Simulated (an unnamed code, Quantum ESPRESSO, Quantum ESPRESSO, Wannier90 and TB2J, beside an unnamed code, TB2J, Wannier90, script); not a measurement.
**AlNi3: exchange couplings from Wannier functions**

How far can couplings from a Wannier model of AlNi3 be trusted?

Method: PBE, plane waves, collinear spins, in Quantum ESPRESSO, Wannier90 and TB2J, beside the unnamed code.

This account leaves out most program logs.

**1. The starting structure**

Symmetry: Pm-3m, No. 221, cubic system. Conventional cell: a = 3.523 Å, b = 3.523 Å, c = 3.523 Å, α = 90.00°, β = 90.00°, γ = 90.00°. Nearest to Al lie 12 Ni at 2.49 Å. Nearest to Ni lie 4 Al at 2.49 Å and 8 Ni at 2.49 Å. Farther neighbours are not listed.

As a file:

```cif
data_structure
_symmetry_space_group_name_H-M 'P 1'
_symmetry_Int_Tables_number 1
_cell_length_a 3.5231
_cell_length_b 3.5231
_cell_length_c 3.5231
_cell_angle_alpha 90.000
_cell_angle_beta 90.000
_cell_angle_gamma 90.000
_cell_volume 43.73
loop_
_atom_site_label
_atom_site_type_symbol
_atom_site_fract_x
_atom_site_fract_y
_atom_site_fract_z
_atom_site_occupancy
Al1 Al 0.00000 0.00000 0.00000 1
Ni2 Ni 0.00000 0.50000 0.50000 1
Ni3 Ni 0.50000 0.00000 0.50000 1
Ni4 Ni 0.50000 0.50000 0.00000 1
```

The cell is taken from the Materials Project. The cell comes from a database of computed structures and need not be a phase that has been made.

**2. Self-consistent run**

Isotropic couplings come from the two spin channels of a collinear state, so this run has no spin–orbit coupling. It also sets the energy scale for the windows.

Starting order: parallel moments.

scf.in reads:

```
&control
  calculation = 'scf', prefix = 'w', outdir = './tmp', pseudo_dir = './pseudo'
/
&system
  ibrav = 0, nat = 4, ntyp = 2
  ecutwfc = 74
  occupations = 'smearing', smearing = 'fd', degauss = 0.003675
  nbnd = 46
  nspin = 2
  starting_magnetization(2) = 0.083
/
&electrons
  conv_thr = 1e-09, mixing_beta = 0.4, mixing_mode = 'plain', electron_maxstep = 100
/
CELL_PARAMETERS angstrom
 3.52305473 0.00000000 0.00000000
 0.00000000 3.52305473 0.00000000
 0.00000000 0.00000000 3.52305473
ATOMIC_SPECIES
 Al 1.0 Al.upf
 Ni 1.0 Ni.upf
ATOMIC_POSITIONS crystal
 Al 0.00000000 0.00000000 0.00000000
 Ni 0.00000000 0.50000000 0.50000000
 Ni 0.50000000 0.00000000 0.50000000
 Ni 0.50000000 0.50000000 0.00000000
K_POINTS automatic
 5 5 5 0 0 0
```

Launch:

```sh
> OMP_NUM_THREADS=1 mpirun -n 2 pw.x -nk 2 -in scf.in > scf.out
```

Elapsed: 49 s, on 2 MPI ranks of Arm Neoverse N1, shared host; 98 s of CPU time.

This step gave:

| Property | Result |
| --- | --- |
| Fermi energy | 16.74 eV |
| magnetization | 0.59 μB |
| absolute magnetization | 0.79 μB |

Spin moment in the sphere by atom:

| atom | spin moment in the sphere (μB) |
| --- | --- |
| Al1 | -0.019 |
| Ni2 | 0.225 |
| Ni3 | 0.225 |
| Ni4 | 0.225 |

The largest moment ends at 0.23 μB, far under the largest typed one.

**3. Non-self-consistent run**

This interface needs every point of a uniform mesh, without symmetry, and many empty states for the outer window.

nscf.in reads:

```
&control
  calculation = 'nscf', prefix = 'w', outdir = './tmp', pseudo_dir = './pseudo', verbosity = 'low'
/
&system
  ibrav = 0, nat = 4, ntyp = 2
  ecutwfc = 74
  occupations = 'smearing', smearing = 'fd', degauss = 0.003675
  nbnd = 76
  nspin = 2
  starting_magnetization(2) = 0.083
  nosym = .true., noinv = .true.
/
&electrons
  conv_thr = 1e-09, mixing_beta = 0.4, mixing_mode = 'plain', electron_maxstep = 100, diago_full_acc = .true.
/
CELL_PARAMETERS angstrom
 3.52305473 0.00000000 0.00000000
 0.00000000 3.52305473 0.00000000
 0.00000000 0.00000000 3.52305473
ATOMIC_SPECIES
 Al 1.0 Al.upf
 Ni 1.0 Ni.upf
ATOMIC_POSITIONS crystal
 Al 0.00000000 0.00000000 0.00000000
 Ni 0.00000000 0.50000000 0.50000000
 Ni 0.50000000 0.00000000 0.50000000
 Ni 0.50000000 0.50000000 0.00000000
K_POINTS crystal
27
 0.0000000000 0.0000000000 0.0000000000 0.03703704
 0.0000000000 0.0000000000 0.3333333333 0.03703704
 0.0000000000 0.0000000000 0.6666666667 0.03703704
 ... (the rest of the uniform mesh)
```

Launch:

```sh
> OMP_NUM_THREADS=1 mpirun -n 2 pw.x -nk 2 -in nscf.in > nscf.out
```

The job ended after 2.2 min (2 MPI ranks).

**4. The interface to Wannier90, spin up**

Overlaps and projections are written for Wannier90; the same call with spin_component = 'down' serves the other channel.

pw2wan.in reads:

```
&inputpp
  outdir = './tmp', prefix = 'w', seedname = 'w_up'
  write_mmn = .true., write_amn = .true., spin_component = 'up'
/
```

Launch:

```sh
> OMP_NUM_THREADS=1 mpirun -n 2 pw2wannier90.x -in pw2wan.in > pw2wannier90_up.out
```

It took 27 s on 2 MPI ranks; 55 s of CPU time.

**5. Wannier90, spin up**

The subspace is chosen for smoothness across the zone with the frozen states kept; with no localisation steps the functions are the projections of the trial orbitals on that subspace.

w_up.win reads:

```
num_wann = 31
num_bands = 64
exclude_bands = 1-12
dis_win_max = 66.35
dis_froz_max = 18.74
dis_num_iter = 100
dis_conv_tol = 1e-7
dis_mix_ratio = 0.8
num_iter = 0
conv_tol = 1e-6
conv_window = 4
num_print_cycles = 50
guiding_centres = true
write_hr = true
write_xyz = true
begin projections
f=0.000000,0.000000,0.000000:s;p
f=0.000000,0.500000,0.500000:s;p;d
f=0.500000,0.000000,0.500000:s;p;d
f=0.500000,0.500000,0.000000:s;p;d
end projections
begin unit_cell_cart
ang
 3.52305473 0.00000000 0.00000000
 0.00000000 3.52305473 0.00000000
 0.00000000 0.00000000 3.52305473
end unit_cell_cart
begin atoms_frac
Al 0.00000000 0.00000000 0.00000000
Ni 0.00000000 0.50000000 0.50000000
Ni 0.50000000 0.00000000 0.50000000
Ni 0.50000000 0.50000000 0.00000000
end atoms_frac
mp_grid = 3 3 3
begin kpoints
 0.0000000000 0.0000000000 0.0000000000
 0.0000000000 0.0000000000 0.3333333333
 0.0000000000 0.0000000000 0.6666666667
 ... (the rest of the uniform mesh)
end kpoints
```

Launch:

```sh
> OMP_NUM_THREADS=1 mpirun -n 2 wannier90.x w_up > wannier90_up.out
```

This step gave:

| Item | Value |
| --- | --- |
| gauge-invariant spread | 16.06 Å² |
| diagonal spread | 0 Å² |
| off-diagonal spread | 13.11 Å² |
| total spread | 29.17 Å² |

Interpolated by postw90 (geninterp) along a path through the zone, the model misses the run's bands near the Fermi energy by 70 meV r.m.s. (713 meV at most).

**6. Wannier90, spin down**

w_dn.win is the same file as w_up.win; the overlaps are those of the other spin channel.

Launch:

```sh
> OMP_NUM_THREADS=1 mpirun -n 2 wannier90.x w_dn > wannier90_dn.out
```

Read from the output:

```yaml
gauge_invariant_spread: 16.13 Å²
diagonal_spread: 0 Å²
off_diagonal_spread: 13.16 Å²
total_spread: 29.29 Å²
```

Interpolated by postw90 (geninterp) along a path through the zone, the model misses the run's bands near the Fermi energy by 58 meV r.m.s. (403 meV at most).

**7. Couplings by TB2J, mesh 7×7×7**

TB2J builds Green's functions from the two spin models and rotates the on-site exchange splitting of each magnetic atom.

Launch:

```sh
> OMP_NUM_THREADS=1 wann2J.py --posfile POSCAR --efermi 16.7408 --kmesh 7 7 7 --elements Ni --prefix_up w_up --prefix_down w_dn --emin -11.4 --nz 60 --rcut 8 --np 1 --output_path TB2J_results > tb2j.out
```

exchange.out, its first lines:

```text
==========================================================================================
Information:
Exchange parameters generated by TB2J 0.9.22
 Input from collinear Wannier90 data.
 Tight binding data from ./.
 Prefix of wannier function files:w_up and w_dn.
Warning: Please check if the noise level of Wannier function Hamiltonian to make sure it is much smaller than the exchange values.

Wannier90 WS interpolation: global ndegen Wigner-Seitz weights (scheme 1).

==========================================================================================
Cell (Angstrom):
3.52305473  0.00000000  0.00000000
0.00000000  3.52305473  0.00000000
0.00000000  0.00000000  3.52305473

==========================================================================================
Atoms:
(Note: charge and magmoms only count the wannier functions.)
Atom number        x             y             z       w_charge  w_magmom
Al1             0.00000000    0.00000000    0.00000000    1.4845   -0.0133
Ni1             0.00000000    1.76152736    1.76152736   10.4742    0.2326
Ni2             1.76152736    0.00000000    1.76152736   10.4742    0.2326
Ni3             1.76152736    1.76152736    0.00000000   10.4742    0.2326
Total                                                    32.9071    0.6846

==========================================================================================
Orbitals used in decomposition:
The name of the orbitals for the decomposition:
Ni1 : ['orb_1', 'orb_2', 'orb_3', 'orb_4', 'orb_5', 'orb_6', 'orb_7', 'orb_8', 'orb_9']
Ni2 : ['orb_1', 'orb_2', 'orb_3', 'orb_4', 'orb_5', 'orb_6', 'orb_7', 'orb_8', 'orb_9']
Ni3 : ['orb_1', 'orb_2', 'orb_3', 'orb_4', 'orb_5', 'orb_6', 'orb_7', 'orb_8', 'orb_9']

==========================================================================================
Exchange:
    i      j          R        J_iso(meV)          vector          distance(A)
----------------------------------------------------------------------------------------
   Ni1   Ni2   ( -1,   0,   0)  0.6372   (-1.762, -1.762,  0.000)  2.491
J_iso:  0.6372
Combined J tensor (meV) [J = Jiso*I + DMI_antisymmetric + Jani_symmetric]:
[[0.637 0.    0.   ]
 [0.    0.637 0.   ]
 [0.    0.    0.637]]
----------------------------------------------------------------------------------------
   Ni1   Ni3   ( -1,   0,   0)  0.6372   (-1.762,  0.000, -1.762)  2.491
J_iso:  0.6372
Combined J tensor (meV) [J = Jiso*I + DMI_antisymmetric + Jani_symmetric]:
[[0.637 0.    0.   ]
 [0.    0.637 0.   ]
 [0.    0.    0.637]]
----------------------------------------------------------------------------------------
   Ni1   Ni3   ( -1,   0,   1)  0.6356   (-1.762,  0.000,  1.762)  2.491
J_iso:  0.6356
Combined J tensor (meV) [J = Jiso*I + DMI_antisymmetric + Jani_symmetric]:
[[0.636 0.    0.   ]
 [0.    0.636 0.   ]
 [0.    0.    0.636]]
----------------------------------------------------------------------------------------
   Ni1   Ni2   ( -1,   1,   0)  0.6356   (-1.762,  1.762,  0.000)  2.491
J_iso:  0.6356
```

**8. What came out**

* exchange couplings: none taken

In words: The Wannier model misses the run's bands near the Fermi energy by more than the limits of 50 meV r.m.s. or 400 meV, so its couplings aren't taken.

[Logs and program files are shortened in this print: banners, set-up blocks, solver, clock and traceback lines can be left out without a mark of their own.]

[Logs are printed without paths, hosts, clocks, repeated set-up lines and the standing remarks that a program may print on its own settings, such as how far it seeks lower states.]

[Hosts, paths, dates, database ids (printed as entryN), source tags and the programs' standing remarks are cut or masked in the printed files.]

[Where a cell is said to come from a database of computed structures, the database is the Materials Project.]

[Lattice constants of own cells that a recipe calls measured were typed without a cited source.]

[This study's Quantum ESPRESSO runs used version 7.5.]
